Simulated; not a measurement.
**Charge state 0 of Ir_Al in Al2O3 (R-3c)**

One charge state (0) of a substitutional impurity in Al2O3 (R-3c), run in a cell of 80 host atoms with 1 Al taken out and 1 Ir put in.

Main program and level: unnamed code; plane-wave PAW DFT, PBEsol; relaxation and single points of a defect supercell.

**1. Starting point**

The cell holds 80 atoms: 31 Al, 1 Ir and 48 O. Cell: a = 10.280 Å, b = 10.280 Å, c = 10.280 Å, α = 55.3°, β = 55.3°, γ = 55.3°. It derives from Al2O3 (space group R-3c). Nearest the centre at fractional (0.426, 0.426, 0.426): Ir2 at 0.00 Å, O26 at 1.86 Å, O20 at 1.86 Å, O49 at 1.86 Å, O18 at 1.97 Å, O25 at 1.97 Å, O47 at 1.97 Å, Al1 at 2.66 Å.

As a file:

```xyz
80
Lattice="4.7739 2.7562 8.6765 -4.7739 2.7562 8.6765 0.0000 -5.5124 8.6765" Properties=species:S:1:pos:R:3 pbc="T T T"
Al    0.0000    0.0000    8.4326
Ir    0.0000    0.0000   11.0896
Al    0.0000    0.0000    1.9252
Al    0.0000    0.0000    4.5822
O     0.9268   -1.3781    5.4228
O     1.6569    0.1136    7.5920
O    -1.6569   -0.1136    5.4228
O     0.7301    1.4917    5.4228
O    -0.7301   -1.4917    7.5920
O    -0.9268    1.3781    7.5920
Al    0.0000   -2.7562   12.7708
Al    0.0000   -2.7562   15.4279
Al    0.0000   -2.7562    6.2634
Al    0.0000   -2.7562    8.9205
O     0.9268   -4.1343    9.7611
O     1.6569   -2.6426   11.9302
O    -1.6569   -2.8698    9.7611
O     0.7301   -1.2645    9.7611
O    -0.7301   -4.2479   11.9302
O    -0.9268   -1.3781   11.9302
Al   -2.3869    1.3781   12.7708
Al   -2.3869    1.3781   15.4279
Al   -2.3869    1.3781    6.2634
Al   -2.3869    1.3781    8.9205
O    -1.4601    0.0000    9.7611
O    -0.7301    1.4917   11.9302
O    -4.0438    1.2645    9.7611
O    -1.6569    2.8698    9.7611
O    -3.1170   -0.1136   11.9302
O    -3.3137    2.7562   11.9302
Al   -2.3869   -1.3781   17.1091
Al   -2.3869   -1.3781   19.7662
Al   -2.3869   -1.3781   10.6017
Al   -2.3869   -1.3781   13.2588
O    -1.4601   -2.7562   14.0994
O    -0.7301   -1.2645   16.2685
O    -4.0438   -1.4917   14.0994
O    -1.6569    0.1136   14.0994
O    -3.1170   -2.8698   16.2685
O    -3.3137    0.0000   16.2685
Al    2.3869    1.3781   12.7708
Al    2.3869    1.3781   15.4279
Al    2.3869    1.3781    6.2634
Al    2.3869    1.3781    8.9205
O     3.3137    0.0000    9.7611
O     4.0438    1.4917   11.9302
O     0.7301    1.2645    9.7611
O     3.1170    2.8698    9.7611
O     1.6569   -0.1136   11.9302
O     1.4601    2.7562   11.9302
Al    2.3869   -1.3781   17.1091
Al    2.3869   -1.3781   19.7662
Al    2.3869   -1.3781   10.6017
Al    2.3869   -1.3781   13.2588
O     3.3137   -2.7562   14.0994
O     4.0438   -1.2645   16.2685
O     0.7301   -1.4917   14.0994
O     3.1170    0.1136   14.0994
O     1.6569   -2.8698   16.2685
O     1.4601    0.0000   16.2685
Al    0.0000    2.7562   17.1091
Al    0.0000    2.7562   19.7662
Al    0.0000    2.7562   10.6017
Al    0.0000    2.7562   13.2588
O     0.9268    1.3781   14.0994
O     1.6569    2.8698   16.2685
O    -1.6569    2.6426   14.0994
O     0.7301    4.2479   14.0994
O    -0.7301    1.2645   16.2685
O    -0.9268    4.1343   16.2685
Al    0.0000    0.0000   21.4474
Al    0.0000    0.0000   24.1045
Al    0.0000    0.0000   14.9400
Al    0.0000    0.0000   17.5970
O     0.9268   -1.3781   18.4376
O     1.6569    0.1136   20.6068
O    -1.6569   -0.1136   18.4376
O     0.7301    1.4917   18.4376
O    -0.7301   -1.4917   20.6068
O    -0.9268    1.3781   20.6068
```

Screening for the image-charge correction: ε∞ = (3.30, 3.30, 3.26), ε0 = (9.72, 9.72, 11.81), computed on the host (DFPT, PBEsol).

The cell's shortest repeat is 9.5 Å.

**2. Geometry, PBEsol**

Random displacements of about 0.05 Å break the site symmetry at the start, so that the relaxation can reach a distorted minimum if there is one. Forces are taken at the zone centre alone.

q0.relax/input.yaml

```yaml
crystal:
  lattice:
    - [2.38693371, 1.37809682, 4.33826903]
    - [-2.38693371, 1.37809682, 4.33826903]
    - [0.0, -2.75619364, 4.33826903]
  atoms:
    - { symbol: Al, position: [0.64792089, 0.64792089, 0.64792089] }
    - { symbol: Al, position: [0.85207911, 0.85207911, 0.85207911] }
    - { symbol: Al, position: [0.14792089, 0.14792089, 0.14792089] }
    - { symbol: Al, position: [0.35207911, 0.35207911, 0.35207911] }
    - { symbol: O, position: [0.44414023, 0.05585977, 0.75] }
    - { symbol: O, position: [0.94414023, 0.25, 0.55585977] }
    - { symbol: O, position: [0.05585977, 0.75, 0.44414023] }
    - { symbol: O, position: [0.75, 0.44414023, 0.05585977] }
    - { symbol: O, position: [0.25, 0.55585977, 0.94414023] }
    - { symbol: O, position: [0.55585977, 0.94414023, 0.25] }
  supercell: [2, 2, 2]
  defects: [{ substitution: { at: 1, symbol: Ir } }]
basis:
  ecutwfc: 420
  xc_grid: 2
hamiltonian:
  xc: pbesol
kpoints:
  mp_grid: { grid: [1, 1, 1] }
scf:
  occupations: { method: fixed }
  max_iter: 60
output:
  forces: true
  charged_corrections: { epsilon: [3.3, 3.3, 3.26], static_epsilon: [9.72, 9.72, 11.81] }
relax:
  f_tol: 0.01
  max_steps: 80
  random_displacement: { amplitude: 0.05, seed: 3774 }
checkpoint:
  write: "../q0.relax.run"
  compress: false
  write_wavefunctions: true
  write_every: 100000
```

Started as:

```console
dft run input.yaml --threads 2 --pin off --max-ram 3768MiB --backend cpu --events-out ev --progress --plain --runs-dir out
```

Numbers of over 12 decimals in the logs are rounded to 6 here.

Log:

```text
[... repeated set-up lines and file paths are left out, and long positions are rounded to six places ...]
Engine: dft, aarch64-unknown-linux-gnu
Pseudopotentials: kind: paw
Pseudopotential: Al, paw, valence charge 3, recommended cutoff 420 eV (normal), Al.paw
Pseudopotential: Ir, paw, valence charge 17, recommended cutoff 420 eV (normal), Ir.paw
Pseudopotential: O, paw, valence charge 6, recommended cutoff 420 eV (normal), O.paw
Functional definition: PBEsol
  exchange = pbesol_x
  correlation = pbesol_c
Crystal: 80 atoms, lattice volume = 684.980 Å³
Basis set: ecut = 420 eV, 13367 PW (Γ), exchange–correlation on 144×144×144 points (8 copies of the dense FFT grid, shifted against one another)
Bands: 279, of which v1, the nominal top of the filled ones, is band 199 counted from 1 (198 counted from 0)
Symmetry: 1 space group operations
k-points: 1
Non-local potential: Al, projectors of the file, l = 0: 2, l = 1: 2, l = 2: 1
Non-local potential: Ir, projectors of the file, l = 0: 3, l = 1: 2, l = 2: 2, l = 3: 1
Non-local potential: O, projectors of the file, l = 0: 2, l = 1: 2, l = 2: 1
PAW form: soft (Blöchl's): semilocal exchange-correlation on the pseudo side does not see the compensation charge
PAW frozen core: Al, regenerated for the run's functional, and the local potential with it (the file was generated under x = pbe(κ = 0.804, μ = 0.219515), c = pbe(β = 0.066725))
PAW frozen core: Ir, regenerated for the run's functional, and the local potential with it (the file was generated under x = pbe(κ = 0.804, μ = 0.219515), c = pbe(β = 0.066725))
PAW frozen core: O, regenerated for the run's functional, and the local potential with it (the file was generated under x = pbe(κ = 0.804, μ = 0.219515), c = pbe(β = 0.066725))
PAW one-centre angular grid: Al, 110 points (default); XC on 64 Gauss nodes
PAW one-centre angular grid: Ir, 590 points (default); XC on 64 Gauss nodes
PAW one-centre angular grid: O, 110 points (default); XC on 64 Gauss nodes
Initial density: superposition of atomic densities (neutral atoms: chi_scale 0, normalization atom), corrected by the library's trained network
Initial wavefunctions: pseudopotential atomic-orbital guess
Functional: x = pbesol(κ = 0.804, μ = 0.123457), c = pbesol(β = 0.046)
SCF iter   1: F=—  HF=-55094.734768 eV  |F-HF|=—  |Δ(HF+E_count)|=         —  Δρ=1.72e-2  dr2=1.87e0  ethr=1.77e-3  ⟨swp⟩=5.0  Hψ=889  notcnv=0  defer=77
preconditioner: auto → Resta (q_TF=auto, 2.492 Å⁻¹)  ε∞=3.6  [insulator: Δε(μ)=3.776 eV  Ē_g=17.214 eV  n_scr=174 (ndim 8)  ℏωp=28.0 eV  f_vac=0.000  ε∞_Penn≈3.6]
SCF iter   2: F=—  HF=-55094.191885 eV  |F-HF|=—  |Δ(HF+E_count)|=   5.43e-1  Δρ=3.09e-3  dr2=5.59e-2  ethr=4.70e-4  ⟨swp⟩=3.0  Hψ=571  notcnv=0  defer=78
SCF iter   3: F=—  HF=-55094.183738 eV  |F-HF|=—  |Δ(HF+E_count)|=   8.15e-3  Δρ=1.71e-3  dr2=1.80e-2  ethr=1.41e-5  ⟨swp⟩=2.0  Hψ=485  notcnv=0  defer=78
SCF iter   4: F=—  HF=-55094.179587 eV  |F-HF|=—  |Δ(HF+E_count)|=   4.15e-3  Δρ=7.28e-4  dr2=3.34e-3  ethr=4.51e-6  ⟨swp⟩=2.0  Hψ=404  notcnv=0  defer=78
SCF iter   5: F=—  HF=-55094.178696 eV  |F-HF|=—  |Δ(HF+E_count)|=   8.92e-4  Δρ=1.70e-4  dr2=1.36e-4  ethr=8.40e-7  ⟨swp⟩=2.0  Hψ=402  notcnv=0  defer=78
SCF iter   6: F=—  HF=-55094.179353 eV  |F-HF|=—  |Δ(HF+E_count)|=   6.57e-4  Δρ=5.26e-5  dr2=1.32e-5  ethr=3.41e-8  ⟨swp⟩=2.0  Hψ=478  notcnv=0  defer=77
SCF iter   7: F=-55094.179350 eV  HF=-55094.179351 eV  |F-HF|=8.22e-7  |Δ(HF+E_count)|=   2.30e-6  Δρ=1.75e-5  dr2=1.54e-6  ethr=6.28e-10  ⟨swp⟩=4.0  Hψ=828  notcnv=0
SCF 1 converged in 7 iterations: F = -55094.179350 eV  dr2 = 1.54e-6
  greatest PAW one-centre occupation: 1.001 electrons in one spin orbital (limit 2), on the Ir atom at site 1 (counted from 0), in its partial waves of l = 1
relax step   1: F+E_penalty+E_count = -55094.17934971 eV  Δ(F+E_penalty+E_count) = +0.000e0 eV  max|allowed force component| = 4.803e0 eV/Å  Δτ_max = 0.0000 Å  (7 SCF iters, dr2 threshold 2.50e-6 eV, accepted)
[... the SCF cycles and remarks between the steps are left out from here to the last step ...]
relax step   2: F+E_penalty+E_count = -55096.64755675 eV  Δ(F+E_penalty+E_count) = -2.468e0 eV  max|allowed force component| = 1.207e0 eV/Å  Δτ_max = 0.1158 Å  (6 SCF iters, dr2 threshold 1.00e-4 eV, accepted)
relax step   3: F+E_penalty+E_count = -55097.36862891 eV  Δ(F+E_penalty+E_count) = -7.211e-1 eV  max|allowed force component| = 3.119e-1 eV/Å  Δτ_max = 0.0536 Å  (5 SCF iters, dr2 threshold 9.11e-5 eV, accepted)
relax step   4: F+E_penalty+E_count = -55097.37636943 eV  Δ(F+E_penalty+E_count) = -7.741e-3 eV  max|allowed force component| = 2.391e-2 eV/Å  Δτ_max = 0.0082 Å  (5 SCF iters, dr2 threshold 6.15e-6 eV, accepted)
SCF iter   1: F=—  HF=-55097.375897 eV  |F-HF|=—  |Δ(HF+E_count)|=         —  Δρ=1.34e-4  dr2=7.20e-5  ethr=3.59e-7  ⟨swp⟩=4.0  Hψ=543  notcnv=0  defer=78
SCF iter   2: F=—  HF=-55097.376551 eV  |F-HF|=—  |Δ(HF+E_count)|=   6.54e-4  Δρ=6.72e-5  dr2=1.86e-5  ethr=1.81e-8  ⟨swp⟩=2.0  Hψ=290  notcnv=0  defer=77
SCF iter   3: F=—  HF=-55097.376546 eV  |F-HF|=—  |Δ(HF+E_count)|=   4.55e-6  Δρ=2.38e-5  dr2=3.09e-6  ethr=4.67e-9  ⟨swp⟩=2.0  Hψ=388  notcnv=0  defer=77
SCF iter   4: F=—  HF=-55097.376546 eV  |F-HF|=—  |Δ(HF+E_count)|=   7.16e-7  Δρ=5.66e-6  dr2=1.70e-7  ethr=7.78e-10  ⟨swp⟩=2.0  Hψ=388  notcnv=0  defer=77
SCF iter   5: F=-55097.376546 eV  HF=-55097.376546 eV  |F-HF|=2.40e-8  |Δ(HF+E_count)|=   2.23e-8  Δρ=2.30e-6  dr2=3.10e-8  ethr=2.51e-11  ⟨swp⟩=4.0  Hψ=730  notcnv=0
SCF 5 converged in 5 iterations: F = -55097.376546 eV  dr2 = 3.10e-8
relax step   5: F+E_penalty+E_count = -55097.37654562 eV  Δ(F+E_penalty+E_count) = -1.762e-4 eV  max|allowed force component| = 8.712e-3 eV/Å  Δτ_max = 0.0019 Å  (5 SCF iters, accepted)
NSCF: frozen V_eff on 1 k-points
the band table was solved once a step of the walk had ended and its energy, with any forces and stress, was formed, with the checks that follow a solve (1431 applications of the Hamiltonian). They found nothing against the state; [...]
SCF converged after 5 iterations
Free energy (F): -55097.376546 eV
Harris-Foulkes:  -55097.376546 eV  (|F-HF|=2.40e-8)
Internal energy: -55097.376546 eV  (E = F + TS)
E sigma→0 (E₀):  -55097.376546 eV
Fermi energy:    9.954712 eV
--- Per-component energies (eV) ---
  E_band       = 240.989759
  E_kinetic    = 10033.004327
  E_local      = -18350.581109  (includes V_loc(G=0)·N_el)
  E_nonlocal   = 2683.013011
  E_hartree    = 6891.591828
  E_xc         = -5072.511864
  E_vxc        = -5809.610833  (∫ρ·V_xc dr)
  E_paw        = -30530.982437  (= ΣΔE_a)
  E_vpaw       = -2098.136589  (= ΣTr[D̂ρ^β])
  E_aug_tail   = 0.121312  (compensation charges beyond the density's cutoff)
  E_ewald      = -20753.584028
  E_core_change = 2.552414  (= ΣΔE_core)
  E_smearing   = -0.000000  (= −TS)
  E_closure    = -0.000000  (closes the sum)
  Σ components = -55097.376546   (vs F -55097.376546, Δ=0.00e0)
--- Forces (eV/Å), atoms counted from 1 ---
  atom   1  Al    -0.00030405    -0.00050837     0.00871255
  atom   2  Ir    -0.00044832     0.00009803    -0.00458292
  [... 15 atoms left out ...]
  atom  18  O      0.00202552    -0.00271100    -0.00150487
  [... 1 atom left out ...]
  atom  20  O      0.00104203     0.00025407    -0.00034230
  [... 4 atoms left out ...]
  atom  25  O     -0.00331319    -0.00003229    -0.00177132
  atom  26  O     -0.00020810    -0.00093773    -0.00095690
  [... 6 atoms left out ...]
  atom  33  Al     0.00085996     0.00018740    -0.00107252
  [... 13 atoms left out ...]
  atom  47  O      0.00149385     0.00352759    -0.00138610
  [... 1 atom left out ...]
  atom  49  O     -0.00106056     0.00078769    -0.00093338
  [... 13 atoms left out ...]
  atom  63  Al     0.00003817    -0.00011329    -0.00109101
  [... 17 atoms left out ...]
  max |Σ_I F_I| component: 4.38e-5 eV/Å
--- Band table (eV) ---
  k-point 0: bands = ["-81.6096", "-38.5786", "-38.5786", "-38.5673", [... 271 left out ...] "20.7341", "20.7342", "20.8422", "20.8423"]
--- Relaxed structure (5 steps of the walk, 5 accepted, 0 SCFs on fresh bases) ---
  F+E_penalty+E_count = -55097.37654562 eV   max|allowed force component| = 8.712e-3 eV/Å
  atoms:
    - { symbol: Al, position: [0.322692, 0.321304, 0.322794] }
    - { symbol: Ir, position: [0.423387, 0.422000, 0.423498] }
    [... 15 atoms left out ...]
    - { symbol: O, position: [0.376061, 0.208072, 0.533044] }
    [... 1 atom left out ...]
    - { symbol: O, position: [0.267415, 0.473147, 0.639364] }
    [... 4 atoms left out ...]
    - { symbol: O, position: [0.209455, 0.531552, 0.376175] }
    - { symbol: O, position: [0.474530, 0.637871, 0.267527] }
    [... 6 atoms left out ...]
    - { symbol: Al, position: [0.071745, 0.574783, 0.577812] }
    [... 13 atoms left out ...]
    - { symbol: O, position: [0.532930, 0.374677, 0.209568] }
    [... 1 atom left out ...]
    - { symbol: O, position: [0.639257, 0.266032, 0.474641] }
    [... 13 atoms left out ...]
    - { symbol: Al, position: [0.576160, 0.576316, 0.071862] }
    [... 17 atoms left out ...]
```

It took 40 s on 2 threads of Arm Neoverse V2, shared host; peak memory 0.98 GiB.

Step by step:

```
step  energy less that of the first step (eV)  largest force component (eV/Å)
   1                                   0.0000                          4.8034
   2                                  -2.4682                          1.2074
   3                                  -3.1893                          0.3119
   4                                  -3.1970                          0.0239
   5                                  -3.1972                          0.0087
```

The atoms that moved most (Å, from the sites as typed, ahead of the random displacement, the mean shift of all atoms taken out):

```csv
atom,dx,dy,dz,length
O49,0.118,-0.003,0.039,0.125
O20,-0.062,-0.101,0.039,0.125
O26,-0.056,0.104,0.039,0.125
O18,0.065,-0.059,-0.071,0.113
O47,0.019,0.086,-0.071,0.113
O25,-0.084,-0.027,-0.071,0.113
Ir2,0.000,0.000,-0.084,0.084
Al1,0.000,0.000,-0.048,0.048
```

The largest force component ends at 0.0087 eV/Å, within the tolerance of 0.01 eV/Å. The energy fell by 3.20 eV, counted from the randomly displaced start.

Neighbours of Ir2 at the end:

```
atom  distance (Å)
 O20         2.023
 O49         2.023
 O26         2.023
 O18         2.029
 O25         2.029
 O47         2.029
 Al1         2.621
Al53         2.811
Al63         2.811
Al33         2.812
```

[end of part 1 of 2]

[Logs are printed without paths, hosts, clocks, repeated set-up lines and the standing remarks that a program may print on its own settings, such as how far it seeks lower states.]

[Hosts, paths, dates, database ids (printed as entryN), source tags and the programs' standing remarks are cut or masked in the printed files.]

[A defect's name tells the site on which it was built; relaxed atoms can leave that site.]

[For some hosts the program warned that the k-mesh of the response run may be too coarse for force constants and the static dielectric constant; such warnings are not shown here.]
